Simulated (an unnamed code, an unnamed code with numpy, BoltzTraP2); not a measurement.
## BAs: deformation potentials from strained cells

Aim: how do the band edges of BAs move and split under small strains? The cell was relaxed beforehand at this level; its volume lies 5.3 % under that of the starting entry.

Method: DFT LDA, scalar-relativistic, plane waves, PAW, in the unnamed code.

Most raw output is cut from this account.

### Step 1. Set-up

The structure is hexagonal, space group P6_3mc (No. 186). Conventional cell: a = 3.329 Å, b = 3.329 Å, c = 5.514 Å, α = 90.00°, β = 90.00°, γ = 120.00°. Nearest to B lie 4 As at 2.04 to 2.06 Å. Nearest to As lie 4 B at 2.04 to 2.06 Å. Farther neighbours are not listed.

### Step 2. Tight relaxation

The runs that follow take small differences, which need a base closer to rest than an ordinary relaxation gives.

Input file input.yaml:

```yaml
crystal:
  lattice:
    - [3.3292185091, 0.0, 0.0]
    - [-1.6646092545, 2.8831878036, 0.0]
    - [0.0, 0.0, 5.514072399]
  atoms:
    - { symbol: B, position: [0.3333333333, 0.6666666667, 0.3745386439] }
    - { symbol: B, position: [0.6666666667, 0.3333333333, 0.8745386439] }
    - { symbol: As, position: [0.3333333333, 0.6666666667, 0.0004603561] }
    - { symbol: As, position: [0.6666666667, 0.3333333333, 0.5004603561] }
kpoints:
  mp_grid: { grid: [9, 9, 6] }
hamiltonian:
  xc: lda
scf:
  occupations: { method: fixed }
output:
  forces: true
  stress: true
  eigenvalues: true
relax:
  adjacent_minimum: "off"
  f_tol: 0.001
  max_steps: 60
  cell: { stress_tol: 0.01 }
```

Command:

```
> dft run input.yaml --threads 2 --pin off --max-ram 5120MiB --backend cpu --events-out ev --progress --plain --runs-dir out
```

It took 7.8 s on 2 threads of Intel Xeon 6975P-C (Granite Rapids), shared host; peak memory 0.41 GiB; 15 s of CPU time.

Little changed from the start: no atom moved by 0.005 Å and no cell edge by 0.1 %.

This step gave:

```yaml
free_energy: -9847.0266 eV
pressure: 0.002145 GPa
energy_per_atom: -2461.7567 eV
volume_per_atom: 13.23 Å³
vbm_k: 0, 0, 0
cbm_k: 0, 0.4444, 0
gap_on_the_ground_state_mesh: 1.090 eV
direct_gap_on_the_ground_state_mesh: 2.312 eV
```

### Step 3. Curvature at the band edges

The curvature is taken from levels at small steps around each extremum, in 13 directions and at two step lengths.

Input file input.yaml:

```yaml
crystal:
  lattice:
    - [3.3289308265, 0.0, 0.0]
    - [-1.6644654132, 2.8829386632, 0.0]
    - [0.0, 0.0, 5.5136134845]
  atoms:
    - { symbol: B, position: [0.3333333333, 0.6666666667, 0.3745358752] }
    - { symbol: B, position: [0.6666666667, 0.3333333333, 0.8745358752] }
    - { symbol: As, position: [0.3333333333, 0.6666666667, 0.0004631248] }
    - { symbol: As, position: [0.6666666667, 0.3333333333, 0.5004631248] }
kpoints:
  mp_grid: { grid: [9, 9, 6] }
hamiltonian:
  xc: lda
scf:
  occupations: { method: gaussian, width: 0.01 }
  n_extra_bands: 10
output:
  eigenvalues: true
  eigenstates:
    kpoints:
      - [0.0, 0.500000012, 0.0]
      - [0.004238526, 0.497880749, 0.0]
      - [0.0, 0.503670684, 0.0]
      - [0.0, 0.500000012, 0.007020151]
      - [0.002997091, 0.501097023, 0.0]
      - [0.002997091, 0.49590591, 0.0]
      - [0.002997091, 0.498501467, 0.004963996]
      - [0.002997091, 0.498501467, -0.004963996]
      [... 151 more points cut here ...]
checkpoint:
  read: start.run
  write: ck
  compress: false
  write_wavefunctions: false
  write_every: 100000
```

It took 5.5 s on 2 threads; peak memory 0.4 GiB; 11 s of CPU time.

This step gave:

```
gap                             : 1.051 eV
least direct gap at the extrema : 2.312 eV
```

Principal masses from central differences at 0.008 and 0.03 1/Å; none where several bands meet, where no mass tensor could be fitted or where the gap at the point is too small for a parabola. Band extrema:

| band | point | k1 | k2 | k3 | valleys in the zone | degeneracy | E - E_VBM (eV) | direct gap there (eV) | m1 (m_e) | m2 (m_e) | m3 (m_e) | DOS mass of one valley (m_e) | conductivity mass (m_e) | non-parabolicity (1/eV) |
| --- | --- | --- | --- | --- | --- | --- | --- | --- | --- | --- | --- | --- | --- | --- |
| conduction | M | 0 | -0.5 | 0 | 3 | 1 | 1.051 | 3.166 | 0.123 | 1.22 | 1.41 | 0.597 | 0.311 | - |
| conduction | K | 0.3333 | 0.3333 | 0 | 2 | 1 | 1.158 | 5.879 | 0.245 | 0.42 | 0.42 | 0.351 | 0.339 | - |
| valence | Γ | 0 | 0 | 0 | 1 | 2 | 0 | 2.312 | - | - | - | - | - | - |

The refined gap is 1.051 eV, 39 meV under the value on the ground-state mesh, which misses an extremum.

### Step 4. Strained cell: uniform, +0.5 %

Uniform scaling of the cell gives the volume potentials and the stiffness against it.

The cell differs from the one that the last finished run ended in (a 3.329 → 3.346 Å, b 3.329 → 3.346 Å, c 5.514 → 5.541 Å).

Input file input.yaml:

```yaml
crystal:
  lattice:
    - [3.3455754807, 0.0, 0.0]
    - [-1.6727877403, 2.8973533566, 0.0]
    - [0.0, 0.0, 5.5411815519]
  atoms:
    - { symbol: B, position: [0.3333333333, 0.6666666667, 0.3745358752] }
    - { symbol: B, position: [0.6666666667, 0.3333333333, 0.8745358752] }
    - { symbol: As, position: [0.3333333333, 0.6666666667, 0.0004631248] }
    - { symbol: As, position: [0.6666666667, 0.3333333333, 0.5004631248] }
kpoints:
  mp_grid: { grid: [9, 9, 4] }
hamiltonian:
  xc: lda
scf:
  occupations: { method: gaussian, width: 0.01 }
  n_extra_bands: 8
output:
  forces: true
  stress: true
  eigenvalues: true
  eigenstates:
    kpoints:
      - [0.5, 0.5, 0.0]
      - [0.0, 0.5, 0.0]
      - [0.5, 0.0, 0.0]
      - [0.333333333, 0.333333333, 0.0]
      - [0.0, 0.0, 0.0]
  write_potential: true
  volumetric_format: npy
relax:
  adjacent_minimum: "off"
  f_tol: 0.002
  max_steps: 30
```

The job ended after 4 s (2 threads; peak memory 0.4 GiB).

No atom moved by 0.005 Å in the relaxation.

From the run's Fermi level; bands 1 to 18 are filled. Levels at the listed points:

| k1 | k2 | k3 | band 16 (eV) | band 17 (eV) | band 18 (eV) | band 19 (eV) | band 20 (eV) | band 21 (eV) |
| --- | --- | --- | --- | --- | --- | --- | --- | --- |
| 0.5 | 0.5 | 0 | -4.853 | -4.621 | -2.636 | 0.5144 | 3.147 | 3.587 |
| 0 | 0.5 | 0 | -4.853 | -4.621 | -2.636 | 0.5144 | 3.147 | 3.587 |
| 0.5 | 0 | 0 | -4.853 | -4.621 | -2.636 | 0.5144 | 3.147 | 3.587 |
| 0.3333 | 0.3333 | 0 | -5.43 | -5.43 | -5.195 | 0.6662 | 5.582 | 5.582 |
| 0 | 0 | 0 | -0.9353 | -0.5526 | -0.5526 | 1.684 | 2.174 | 2.174 |

The pressure is -2.14 GPa.

### Step 5. Strained cell: uniform, -0.5 %

The same strain reversed: the difference of the two runs gives the linear term.

The cell differs from the one that the last finished run ended in (a 3.346 → 3.312 Å, b 3.346 → 3.312 Å, c 5.541 → 5.486 Å).

Edit input.yaml of step 4 so:

```diff
@@ -2,5 +2,5 @@
   lattice:
-    - [3.3455754807, 0.0, 0.0]
-    - [-1.6727877403, 2.8973533566, 0.0]
-    - [0.0, 0.0, 5.5411815519]
+    - [3.3122861724, 0.0, 0.0]
+    - [-1.6561430862, 2.8685239699, 0.0]
+    - [0.0, 0.0, 5.4860454171]
   atoms:
```

The job ended after 4 s (2 threads; peak memory 0.4 GiB).

No atom moved by 0.005 Å in the relaxation.

A gap read on the k-mesh alone can miss the band edges.

From the run's Fermi level; bands 1 to 18 are filled. Levels at the listed points:

| k1 | k2 | k3 | band 16 (eV) | band 17 (eV) | band 18 (eV) | band 19 (eV) | band 20 (eV) | band 21 (eV) |
| --- | --- | --- | --- | --- | --- | --- | --- | --- |
| 0.5 | 0.5 | 0 | -4.977 | -4.763 | -2.684 | 0.4976 | 3.221 | 3.646 |
| 0 | 0.5 | 0 | -4.977 | -4.763 | -2.684 | 0.4976 | 3.221 | 3.646 |
| 0.5 | 0 | 0 | -4.977 | -4.763 | -2.684 | 0.4976 | 3.221 | 3.646 |
| 0.3333 | 0.3333 | 0 | -5.582 | -5.582 | -5.338 | 0.559 | 5.772 | 5.772 |
| 0 | 0 | 0 | -0.9487 | -0.5374 | -0.5374 | 1.851 | 2.195 | 2.195 |

The pressure is 2.29 GPa.

### Step 6. Strained cell: along x, +0.5 %

A stretch along x gives the potentials and stresses for that axis.

The cell differs from the one that the last finished run ended in (a 3.312 → 3.346 Å, b 3.312 → 3.333 Å, c 5.486 → 5.514 Å).

Edit input.yaml of step 5 so:

```diff
@@ -2,5 +2,5 @@
   lattice:
-    - [3.3122861724, 0.0, 0.0]
-    - [-1.6561430862, 2.8685239699, 0.0]
-    - [0.0, 0.0, 5.4860454171]
+    - [3.3455754807, 0.0, 0.0]
+    - [-1.6727877403, 2.8829386632, 0.0]
+    - [0.0, 0.0, 5.5136134845]
   atoms:
```

It took 10 s on 2 threads; peak memory 0.45 GiB.

No atom moved by 0.005 Å in the relaxation.

From the run's Fermi level; bands 1 to 18 are filled. Levels at the listed points:

| k1 | k2 | k3 | band 16 (eV) | band 17 (eV) | band 18 (eV) | band 19 (eV) | band 20 (eV) | band 21 (eV) |
| --- | --- | --- | --- | --- | --- | --- | --- | --- |
| 0.5 | 0.5 | 0 | -4.857 | -4.643 | -2.601 | 0.5481 | 3.234 | 3.656 |
| 0 | 0.5 | 0 | -4.922 | -4.631 | -2.663 | 0.4608 | 3.149 | 3.619 |
| 0.5 | 0 | 0 | -4.857 | -4.643 | -2.601 | 0.5481 | 3.234 | 3.656 |
| 0.3333 | 0.3333 | 0 | -5.463 | -5.448 | -5.202 | 0.6682 | 5.674 | 5.706 |
| 0 | 0 | 0 | -0.8983 | -0.5457 | -0.5005 | 1.724 | 2.173 | 2.217 |

### Step 7. Strained cell: along x, -0.5 %

The opposite sign, so that central differences cancel the even orders.

The cell differs from the one that the last finished run ended in (a 3.346 → 3.312 Å, b 3.333 → 3.325 Å, γ 120.1 → 119.9°).

Edit input.yaml of step 6 so:

```diff
@@ -2,4 +2,4 @@
   lattice:
-    - [3.3455754807, 0.0, 0.0]
-    - [-1.6727877403, 2.8829386632, 0.0]
+    - [3.3122861724, 0.0, 0.0]
+    - [-1.6561430862, 2.8829386632, 0.0]
     - [0.0, 0.0, 5.5136134845]
```

Elapsed: 8.9 s, on 2 threads; peak memory 0.45 GiB; 17 s of CPU time.

No atom moved by 0.005 Å in the relaxation.

From the run's Fermi level; bands 1 to 18 are filled. Levels at the listed points:

| k1 | k2 | k3 | band 16 (eV) | band 17 (eV) | band 18 (eV) | band 19 (eV) | band 20 (eV) | band 21 (eV) |
| --- | --- | --- | --- | --- | --- | --- | --- | --- |
| 0.5 | 0.5 | 0 | -4.953 | -4.719 | -2.699 | 0.4837 | 3.16 | 3.589 |
| 0 | 0.5 | 0 | -4.886 | -4.732 | -2.636 | 0.5729 | 3.239 | 3.636 |
| 0.5 | 0 | 0 | -4.953 | -4.719 | -2.699 | 0.4837 | 3.16 | 3.589 |
| 0.3333 | 0.3333 | 0 | -5.544 | -5.529 | -5.311 | 0.5775 | 5.667 | 5.696 |
| 0 | 0 | 0 | -0.9673 | -0.5709 | -0.5231 | 1.817 | 2.184 | 2.216 |

### Step 8. Strained cell: along z, +0.5 %

A stretch along z gives the potentials and stresses for that axis.

The cell differs from the one that the last finished run ended in (a 3.312 → 3.329 Å, c 5.514 → 5.541 Å; other edges change by under 0.2 %).

Edit input.yaml of step 7 so:

```diff
@@ -2,5 +2,5 @@
   lattice:
-    - [3.3122861724, 0.0, 0.0]
-    - [-1.6561430862, 2.8829386632, 0.0]
-    - [0.0, 0.0, 5.5136134845]
+    - [3.3289308265, 0.0, 0.0]
+    - [-1.6644654132, 2.8829386632, 0.0]
+    - [0.0, 0.0, 5.5411815519]
   atoms:
```

Elapsed: 5.7 s, on 2 threads; peak memory 0.41 GiB; 11 s of CPU time.

From the run's Fermi level; bands 1 to 18 are filled. Levels at the listed points:

| k1 | k2 | k3 | band 16 (eV) | band 17 (eV) | band 18 (eV) | band 19 (eV) | band 20 (eV) | band 21 (eV) |
| --- | --- | --- | --- | --- | --- | --- | --- | --- |
| 0.5 | 0.5 | 0 | -4.891 | -4.689 | -2.678 | 0.5235 | 3.147 | 3.559 |
| 0 | 0.5 | 0 | -4.891 | -4.689 | -2.678 | 0.5235 | 3.147 | 3.559 |
| 0.5 | 0 | 0 | -4.891 | -4.689 | -2.678 | 0.5235 | 3.147 | 3.559 |
| 0.3333 | 0.3333 | 0 | -5.495 | -5.495 | -5.289 | 0.5916 | 5.586 | 5.586 |
| 0 | 0 | 0 | -0.9889 | -0.5618 | -0.5618 | 1.792 | 2.192 | 2.192 |

### Step 9. Strained cell: along z, -0.5 %

The cell differs from the one that the last finished run ended in (c 5.541 → 5.486 Å).

Edit input.yaml of step 8 so:

```diff
@@ -4,3 +4,3 @@
     - [-1.6644654132, 2.8829386632, 0.0]
-    - [0.0, 0.0, 5.5411815519]
+    - [0.0, 0.0, 5.4860454171]
   atoms:
```

It took 5.6 s on 2 threads; peak memory 0.4 GiB; 11 s of CPU time.

From the run's Fermi level; bands 1 to 18 are filled. Levels at the listed points:

| k1 | k2 | k3 | band 16 (eV) | band 17 (eV) | band 18 (eV) | band 19 (eV) | band 20 (eV) | band 21 (eV) |
| --- | --- | --- | --- | --- | --- | --- | --- | --- |
| 0.5 | 0.5 | 0 | -4.939 | -4.692 | -2.642 | 0.4884 | 3.229 | 3.668 |
| 0 | 0.5 | 0 | -4.939 | -4.692 | -2.642 | 0.4884 | 3.229 | 3.668 |
| 0.5 | 0 | 0 | -4.939 | -4.692 | -2.642 | 0.4884 | 3.229 | 3.668 |
| 0.3333 | 0.3333 | 0 | -5.515 | -5.515 | -5.243 | 0.6363 | 5.763 | 5.763 |
| 0 | 0 | 0 | -0.8939 | -0.5282 | -0.5282 | 1.741 | 2.176 | 2.176 |

### Step 10. Deformation potentials

Levels of different cells share no zero. Differences between bands need none; single edges are taken against the potential at the nuclei and a deep semicore band.

This step: DFT LDA, scalar-relativistic, plane waves, PAW (unnamed code with numpy post-processing).

This step gave:

```yaml
conduction_volume_potential: -0.885 eV, from the deepest semicore band
valence_volume_potential: -1.95 eV, from the deepest semicore band
longitudinal_constants: 348.2, 348.2, 394.7 GPa, along x, y and z of the run's Cartesian frame, ions relaxed
modulus_for_uniform_scaling_voigt: 147.6 GPa
bulk_modulus: 147.6 GPa
volume_deformation_potential_of_the_gap: 1.065 eV, dE_gap/dlnV
pressure_coefficient_of_the_gap: -6.7 meV/GPa
```

Central differences at +-0.005; hydro per unit volume strain; mean over a degenerate set; potential at the nuclei: smooth potential under a Gaussian of 0.2 Å, mean over atoms; neither reference gives absolute potentials. Deformation, by row:

| strain | band | point | kx (Å⁻¹) | ky (Å⁻¹) | kz (Å⁻¹) | dE/d(strain), from the electrostatic potential at the nuclei (eV) | the same from the deepest semicore band (eV) | lowest branch less the mean (eV) | highest branch less the mean (eV) |
| --- | --- | --- | --- | --- | --- | --- | --- | --- | --- |
| hydro | conduction | M | -0.944 | 0.545 | 0 | 1.14 | -0.885 | - | - |
| hydro | conduction | K | -1.258 | 0 | 0 | 4.153 | 2.129 | - | - |
| hydro | valence | Γ | 0 | 0 | 0 | 0.074 | -1.95 | 0 | 0 |
| xx | conduction | M | -0.944 | 0.545 | 0 | 3.167 | 1.172 | - | - |
| xx | conduction | M | 0 | -1.09 | 0 | -14.49 | -16.48 | - | - |
| xx | conduction | K | -1.258 | 0 | 0 | 5.788 | 3.793 | - | - |
| xx | valence | Γ | 0 | 0 | 0 | -0.889 | -2.885 | -4.649 | 4.649 |
| zz | conduction | M | -0.944 | 0.545 | 0 | 8.852 | 6.765 | - | - |
| zz | conduction | K | -1.258 | 0 | 0 | 0.887 | -1.201 | - | - |
| zz | valence | Γ | 0 | 0 | 0 | 1.991 | -0.097 | 0 | 0 |

One per cent more volume, by uniform scaling, moves the gap of 1.05 eV by +11 meV.

### Step 11. Summary of results

| Property | Result |
| --- | --- |
| conduction volume potential | -0.885 eV, from the deepest semicore band |
| valence volume potential | -1.95 eV, from the deepest semicore band |
| longitudinal constants | 348.2, 348.2, 394.7 GPa, along x, y and z of the run's Cartesian frame, ions relaxed |
| modulus for uniform scaling (Voigt) | 147.6 GPa |
| bulk modulus | 147.6 GPa |
| volume deformation potential of the gap | 1.065 eV, dE_gap/dlnV |
| pressure coefficient of the gap | -6.7 meV/GPa |

What this shows: The gap changes by 1.06 eV per unit of uniform volume strain, and by -7 meV per GPa of hydrostatic pressure. Uniform shrinking of the cell narrows the gap. Differences between bands need no reference. Shifts of a single edge depend on the reference, and neither one used here is absolute. The order of the valleys is fragile: by their volume potentials in LDA the K valley drops below the M valley at a volume change of about -3.5 %. Spin–orbit coupling is left out, which can shift and split bands of the heavier elements. Below cubic symmetry pressure strains the axes unequally, so the pressure coefficient is built from the potentials along the axes and differs from −a/B.

[Launcher and loader lines and one remark on files are left out of these logs.]

[Logs are printed without paths, hosts, clocks, repeated set-up lines and the standing remarks that a program may print on its own settings, such as how far it seeks lower states.]

[Hosts, paths, dates, database ids (printed as entryN), source tags and the programs' standing remarks are cut or masked in the printed files.]
